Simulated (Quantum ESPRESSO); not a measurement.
# Bilayer T-TiS2: surface electronic structure

How far below the vacuum do the levels of bilayer T-TiS2 lie, and where along the normal do they sit?

Calculated with Quantum ESPRESSO 7.5; DFT, PBE, plane waves, ultrasoft GBRV pseudopotentials, scalar-relativistic.

## 1. Starting point

It takes space group P3m1 (No. 156, trigonal). Conventional cell: a = 3.426 Å, b = 3.426 Å, c = 18.052 Å, α = 90.00°, β = 90.00°, γ = 120.00°. Ti has 6 S at 2.42 to 2.43 Å nearest. Nearest to Ti lie 6 S at 2.42 Å. S has 3 Ti at 2.42 Å nearest. Nearest to S lie 3 Ti at 2.42 Å. S has 3 Ti at 2.43 Å nearest. Farther neighbours and most contacts between anions are not listed.

## 2. The crystal that the slab is cut from: self-consistent run

The crystal itself, as given and without relaxation, is the reference for what the surface changes.

The input, scf.in:

```
&control
  calculation = 'scf'
  prefix = 'pes'
  outdir = './tmp'
  pseudo_dir = './pp'
  tprnfor = .true.
  tstress = .true.
/
&system
  ibrav = 0
  nat = 9
  ntyp = 2
  ecutwfc = 40.0
  ecutrho = 200.0
  occupations = 'smearing'
  nbnd = 48
  smearing = 'fd'
  degauss = 0.00367
/
&electrons
  conv_thr = 9e-09
  mixing_beta = 0.5
  electron_maxstep = 120
/
ATOMIC_SPECIES
Ti 47.8670 ti_pbe_v1.4.uspp.F.UPF
S 32.0600 s_pbe_v1.4.uspp.F.UPF
CELL_PARAMETERS angstrom
 3.425741693 0.000000000 0.000000000
 -1.712870846 2.966779333 0.000000000
 0.000000000 0.000000000 18.051764491
ATOMIC_POSITIONS crystal
Ti 0.333333333 0.666666667 0.163140890
Ti 0.333333333 0.666666667 0.837081630
Ti 0.333333333 0.666666667 0.499787610
S 0.000000000 0.000000000 0.422094390
S 0.000000000 0.000000000 0.085594680
S 0.000000000 0.000000000 0.759283810
S 0.666666667 0.333333333 0.240879460
S 0.666666667 0.333333333 0.914682480
S 0.666666667 0.333333333 0.577455040
K_POINTS automatic
12 12 4 0 0 0
```

On the command line:

```console
$ OMP_NUM_THREADS=1 mpirun -n 8 pw.x -nk 8 -in scf.in > scf.out
```

The program printed:

```text
Program PWSCF v.7.5 starts

     This program is part of the open-source Quantum ESPRESSO suite
     for quantum simulation of materials; please cite
         "P. Giannozzi et al., J. Phys.:Condens. Matter 21 395502 (2009);
         "P. Giannozzi et al., J. Phys.:Condens. Matter 29 465901 (2017);
         "P. Giannozzi et al., J. Chem. Phys. 152 154105 (2020);
          URL
     in publications or presentations arising from this work. More details at

     Parallel version (MPI & OpenMP), running on       8 processor cores
     Number of MPI processes:                 8
     Threads/MPI process:                     1

     MPI processes distributed on     1 nodes
     130332 MiB available memory on the printing compute node when the environment starts

     Current dimensions of program PWSCF are:
     Max number of different atomic species (ntypx) = 10
     Max number of k-points (npk) =  40000
     Max angular momentum in pseudopotentials (lmaxx) =  4
     Message from routine setup:
     using ibrav=0 with symmetry is DISCOURAGED, use correct ibrav instead

     K-points division:     npool     =       8
     Subspace diagonalization in iterative solution of the eigenvalue problem:
     a serial algorithm will be used

     G-vector sticks info
     --------------------
     sticks:   dense  smooth     PW     G-vecs:    dense   smooth      PW
     Sum         583     463    139                59319    42191    7065

     Using Slab Decomposition

     bravais-lattice index     =            0
     lattice parameter (alat)  =       6.4737  a.u.
     unit-cell volume          =    1238.1011 (a.u.)^3
     number of atoms/cell      =            9
     number of atomic types    =            2
     number of electrons       =        72.00
     number of Kohn-Sham states=           48
     kinetic-energy cutoff     =      40.0000  Ry
     charge density cutoff     =     200.0000  Ry
     scf convergence threshold =      9.0E-09
     mixing beta               =       0.5000
     number of iterations used =            8  plain     mixing
     Exchange-correlation=  SLA  PW   PBX  PBC
                           (   1   4   3   4   0   0   0)

     celldm(1)=   6.473714  celldm(2)=   0.000000  celldm(3)=   0.000000
     celldm(4)=   0.000000  celldm(5)=   0.000000  celldm(6)=   0.000000

     crystal axes: (cart. coord. in units of alat)
               a(1) = (   1.000000   0.000000   0.000000 )
               a(2) = (  -0.500000   0.866025   0.000000 )
               a(3) = (   0.000000   0.000000   5.269447 )

     reciprocal axes: (cart. coord. in units 2 pi/alat)
               b(1) = (  1.000000  0.577350 -0.000000 )
               b(2) = (  0.000000  1.154701  0.000000 )
               b(3) = (  0.000000 -0.000000  0.189773 )

     PseudoPot. # 1 for Ti read from file:
     ./pp/ti_pbe_v1.4.uspp.F.UPF
     Pseudo is Ultrasoft + core correction, Zval = 12.0
     Generated by new atomic code, or converted to UPF format
     Using radial grid of  851 points,  6 beta functions with:
                l(1) =   0
                l(2) =   0
                l(3) =   1
                l(4) =   1
                l(5) =   2
                l(6) =   2
     Q(r) pseudized with  6 coefficients,  rinner =    1.000   1.000   1.000
                                                       1.000   1.000

     PseudoPot. # 2 for S  read from file:
     ./pp/s_pbe_v1.4.uspp.F.UPF
     Pseudo is Ultrasoft + core correction, Zval =  6.0
     Generated by new atomic code, or converted to UPF format
     Using radial grid of  907 points,  6 beta functions with:
                l(1) =   0
                l(2) =   0
                l(3) =   1
                l(4) =   1
                l(5) =   2
                l(6) =   2
     Q(r) pseudized with  8 coefficients,  rinner =    1.300   1.300   1.300
                                                       1.300   1.300

     atomic species   valence    mass     pseudopotential
     Ti               12.00    47.86700     Ti( 1.00)
     S                 6.00    32.06000     S ( 1.00)

      6 Sym. Ops. (no inversion) found

   Cartesian axes

     site n.     atom                  positions (alat units)
         1        Ti     tau(   1) = (  -0.0000000   0.5773503   0.8596623  )
         2        Ti     tau(   2) = (  -0.0000000   0.5773503   4.4109573  )
         3        Ti     tau(   3) = (  -0.0000000   0.5773503   2.6336044  )
         4        S      tau(   4) = (   0.0000000   0.0000000   2.2242040  )
         5        S      tau(   5) = (   0.0000000   0.0000000   0.4510366  )
         6        S      tau(   6) = (   0.0000000   0.0000000   4.0010058  )
         7        S      tau(   7) = (   0.5000000   0.2886751   1.2693016  )
         8        S      tau(   8) = (   0.5000000   0.2886751   4.8198709  )
         9        S      tau(   9) = (   0.5000000   0.2886751   3.0428688  )

     number of k points=    69  Fermi-Dirac smearing, width (Ry)=  0.0037
                       cart. coord. in units 2pi/alat
        k(    1) = (   0.0000000   0.0000000   0.0000000), wk =   0.0034722
        k(    2) = (   0.0000000   0.0000000   0.0474433), wk =   0.0069444
        k(    3) = (   0.0000000   0.0000000  -0.0948866), wk =   0.0034722
        k(    4) = (   0.0000000   0.0962250   0.0000000), wk =   0.0208333
        k(    5) = (   0.0000000   0.0962250   0.0474433), wk =   0.0208333
        k(    6) = (   0.0000000   0.0962250  -0.0948866), wk =   0.0208333
        k(    7) = (   0.0000000   0.1924501   0.0000000), wk =   0.0208333
        k(    8) = (   0.0000000   0.1924501   0.0474433), wk =   0.0208333
        k(    9) = (   0.0000000   0.1924501  -0.0948866), wk =   0.0208333
        k(   10) = (   0.0000000   0.2886751   0.0000000), wk =   0.0208333
        k(   11) = (   0.0000000   0.2886751   0.0474433), wk =   0.0208333
        k(   12) = (   0.0000000   0.2886751  -0.0948866), wk =   0.0208333
        k(   13) = (   0.0000000   0.3849002   0.0000000), wk =   0.0208333
        k(   14) = (   0.0000000   0.3849002   0.0474433), wk =   0.0208333
        k(   15) = (   0.0000000   0.3849002  -0.0948866), wk =   0.0208333
        k(   16) = (   0.0000000   0.4811252   0.0000000), wk =   0.0208333
[...]
k(   62) = (   0.0000000  -0.4811252   0.0474433), wk =   0.0208333
        k(   63) = (  -0.0833333  -0.2405626   0.0474433), wk =   0.0416667
        k(   64) = (  -0.0833333  -0.3367877   0.0474433), wk =   0.0416667
        k(   65) = (  -0.0833333  -0.4330127   0.0474433), wk =   0.0416667
[...]
-26.8995 -26.8995 -26.8985 -26.8985  -6.6515  -6.6194  -6.4900  -5.4736
    -5.2542  -5.2241   2.0668   2.1524   2.9089   4.1198   4.1198   4.1262
     4.1262   4.1379   4.1379   4.8490   6.0711   6.1741   6.8902   6.8902
[...]
k = 0.0000 0.0962 0.0000 (  5337 PWs)   bands (ev):

[...]
k = 0.0000 0.0962 0.0474 (  5340 PWs)   bands (ev):

[...]
k = 0.0000 0.0962-0.0949 (  5330 PWs)   bands (ev):

[...]
k = 0.0000 0.1925 0.0000 (  5301 PWs)   bands (ev):

[...]
k = 0.0000 0.1925 0.0474 (  5327 PWs)   bands (ev):

[...]
k = 0.0000 0.1925-0.0949 (  5328 PWs)   bands (ev):

[...]
k = 0.0000 0.2887 0.0000 (  5319 PWs)   bands (ev):

[...]
k = 0.0000 0.2887 0.0474 (  5302 PWs)   bands (ev):

[...]
k = 0.0000 0.2887-0.0949 (  5312 PWs)   bands (ev):

[...]
k = 0.0000 0.3849 0.0000 (  5287 PWs)   bands (ev):

[...]
k = 0.0000 0.3849 0.0474 (  5292 PWs)   bands (ev):

[...]
k = 0.0000 0.3849-0.0949 (  5294 PWs)   bands (ev):

[...]
k = 0.0000 0.4811 0.0000 (  5284 PWs)   bands (ev):

[...]
k = 0.0000 0.4811 0.0474 (  5271 PWs)   bands (ev):

[...]
k = 0.0000 0.4811-0.0949 (  5268 PWs)   bands (ev):

[...]
k = 0.0000-0.5774 0.0000 (  5238 PWs)   bands (ev):

[...]
k = 0.0000-0.5774 0.0474 (  5262 PWs)   bands (ev):

[...]
k = 0.0000-0.5774-0.0949 (  5256 PWs)   bands (ev):

[...]
k = 0.0833 0.1443 0.0000 (  5331 PWs)   bands (ev):

[...]
k = 0.0833 0.1443 0.0474 (  5334 PWs)   bands (ev):

[...]
k = 0.0833 0.1443-0.0949 (  5322 PWs)   bands (ev):

[...]
k = 0.0833 0.2406 0.0000 (  5316 PWs)   bands (ev):

[...]
k = 0.0833 0.2406 0.0474 (  5319 PWs)   bands (ev):

[...]
k = 0.0833 0.2406-0.0949 (  5312 PWs)   bands (ev):

[...]
k = 0.0833 0.3368-0.0949 (  5302 PWs)   bands (ev):

[...]
k = 0.0833 0.4330-0.0949 (  5264 PWs)   bands (ev):

[...]
k = 0.0833 0.5292-0.0949 (  5266 PWs)   bands (ev):

[...]
k = 0.1667 0.2887-0.0949 (  5308 PWs)   bands (ev):

[...]
k = 0.1667 0.3849-0.0949 (  5282 PWs)   bands (ev):

[...]
k = 0.1667 0.4811-0.0949 (  5262 PWs)   bands (ev):

[...]
k = 0.1667 0.5774 0.0000 (  5280 PWs)   bands (ev):

[...]
k = 0.1667 0.5774 0.0474 (  5270 PWs)   bands (ev):

[...]
k = 0.1667 0.5774-0.0949 (  5278 PWs)   bands (ev):

[...]
k = 0.2500 0.4330 0.0000 (  5251 PWs)   bands (ev):

[...]
k = 0.2500 0.4330 0.0474 (  5266 PWs)   bands (ev):

[...]
k = 0.2500 0.4330-0.0949 (  5262 PWs)   bands (ev):

[...]
k = 0.2500 0.5292 0.0000 (  5280 PWs)   bands (ev):

[...]
k = 0.2500 0.5292 0.0474 (  5279 PWs)   bands (ev):

[...]
k = 0.2500 0.5292-0.0949 (  5278 PWs)   bands (ev):

[...]
k = 0.3333 0.5774 0.0000 (  5256 PWs)   bands (ev):

[...]
k = 0.3333 0.5774 0.0474 (  5268 PWs)   bands (ev):

[...]
k = 0.3333 0.5774-0.0949 (  5274 PWs)   bands (ev):

[...]
k = 0.0000-0.0962 0.0474 (  5340 PWs)   bands (ev):

[...]
k = 0.0000-0.1925 0.0474 (  5327 PWs)   bands (ev):

[...]
k = 0.0000-0.2887 0.0474 (  5302 PWs)   bands (ev):

[...]
k = 0.0000-0.3849 0.0474 (  5292 PWs)   bands (ev):

[...]
k = 0.0000-0.4811 0.0474 (  5271 PWs)   bands (ev):

[...]
k =-0.0833-0.2406 0.0474 (  5319 PWs)   bands (ev):

[...]
k =-0.0833-0.3368 0.0474 (  5305 PWs)   bands (ev):

[...]
k =-0.0833-0.4330 0.0474 (  5272 PWs)   bands (ev):

[...]
k =-0.0833-0.5292 0.0474 (  5258 PWs)   bands (ev):

[...]
k =-0.1667-0.3849 0.0474 (  5280 PWs)   bands (ev):

[...]
k =-0.1667-0.4811 0.0474 (  5265 PWs)   bands (ev):

[...]
4.6596   5.0087   5.1633   5.2966   7.6796   7.7285   7.8428   8.4098
     8.4622   8.5259   8.6429   8.6939   8.7027   9.9146   9.9802  10.0573

          k =-0.2500-0.5292 0.0474 (  5279 PWs)   bands (ev):

   -50.7086 -50.7058 -50.7047 -27.0027 -27.0005 -26.9997 -26.9669 -26.9646
   -26.9637 -26.9247 -26.9217 -26.9209  -4.9903  -4.9622  -4.9513  -4.9131
    -4.9067  -4.8860   2.3954   2.4172   2.4402   2.7131   2.7976   2.9054
     3.4411   3.4648   3.5211   4.1398   4.2360   4.2677   4.4167   4.4615
     4.6737   4.7664   4.8752   4.8916   7.9523   7.9591   8.0186   8.4321
     8.5529   8.5646   8.5744   8.5987   8.6727   9.8603   9.9526  10.1081

     the Fermi energy is     6.9568 ev

!    total energy              =    -503.20060034 Ry
     estimated scf accuracy    <          4.5E-09 Ry
     smearing contrib. (-TS)   =      -0.00056025 Ry
     internal energy E=F+TS    =    -503.20004008 Ry

     The total energy is F=E-TS. E is the sum of the following terms:
     one-electron contribution =    -274.86949444 Ry
     hartree contribution      =     159.29713379 Ry
     xc contribution           =    -104.70531287 Ry
     ewald contribution        =    -282.92236656 Ry

     convergence has been achieved in  18 iterations

     negative rho (up, down):  4.842E-03 0.000E+00

     Forces acting on atoms (cartesian axes, Ry/au):

     atom    1 type  1   force =     0.00000000    0.00000000    0.00101336
     atom    2 type  1   force =     0.00000000   -0.00000000   -0.00102451
     atom    3 type  1   force =     0.00000000   -0.00000000   -0.00012319
     atom    4 type  2   force =     0.00000000   -0.00000000   -0.00490296
     atom    5 type  2   force =     0.00000000    0.00000000   -0.00473302
     atom    6 type  2   force =     0.00000000    0.00000000   -0.00449874
     atom    7 type  2   force =     0.00000000    0.00000000    0.00492947
     atom    8 type  2   force =     0.00000000    0.00000000    0.00424532
     atom    9 type  2   force =     0.00000000    0.00000000    0.00509427

     Total force =     0.011707     Total SCF correction =     0.000280

     Computing stress (Cartesian axis) and pressure

     negative rho (up, down):  4.842E-03 0.000E+00
          total   stress  (Ry/bohr**3)                   (kbar)     P=        5.74
   0.00000640  -0.00000000   0.00000000            0.94       -0.00        0.00
  -0.00000000   0.00000640   0.00000000           -0.00        0.94        0.00
  -0.00000000  -0.00000000   0.00010425           -0.00       -0.00       15.34

     XML data file, charge density, pseudopotentials, collected wavefunctions

     Called by init_run:

     Called by electrons:

     Called by c_bands:

     Called by *egterg:

     Called by h_psi:
                                        0.00s GPU  (     915 calls)

     General routines

     Parallel routines

=------------------------------------------------------------------------------=
   JOB DONE.
=------------------------------------------------------------------------------=
```

Run time: 94 s. Hardware: 8 MPI ranks of Arm Neoverse V2, shared host.

This step gave:

```
free energy  : -6846.3929 eV
Fermi energy : 6.957 eV
pressure     : 0.5740 GPa
```

The run ends at a pressure of 0.57 GPa, with forces up to 0.13 eV/Å.

(Part 1 of 9 ends here.)

[Logs are printed without paths, hosts, clocks, repeated set-up lines and the standing remarks that a program may print on its own settings, such as how far it seeks lower states.]

[Hosts, paths, dates, database ids (printed as entryN), source tags and the programs' standing remarks are cut or masked in the printed files.]

[Maps of the electrostatic potential energy from the unnamed code leave out the sawtooth potential of an applied field or a dipole correction, so their vacuum need not be flat; work functions include it.]
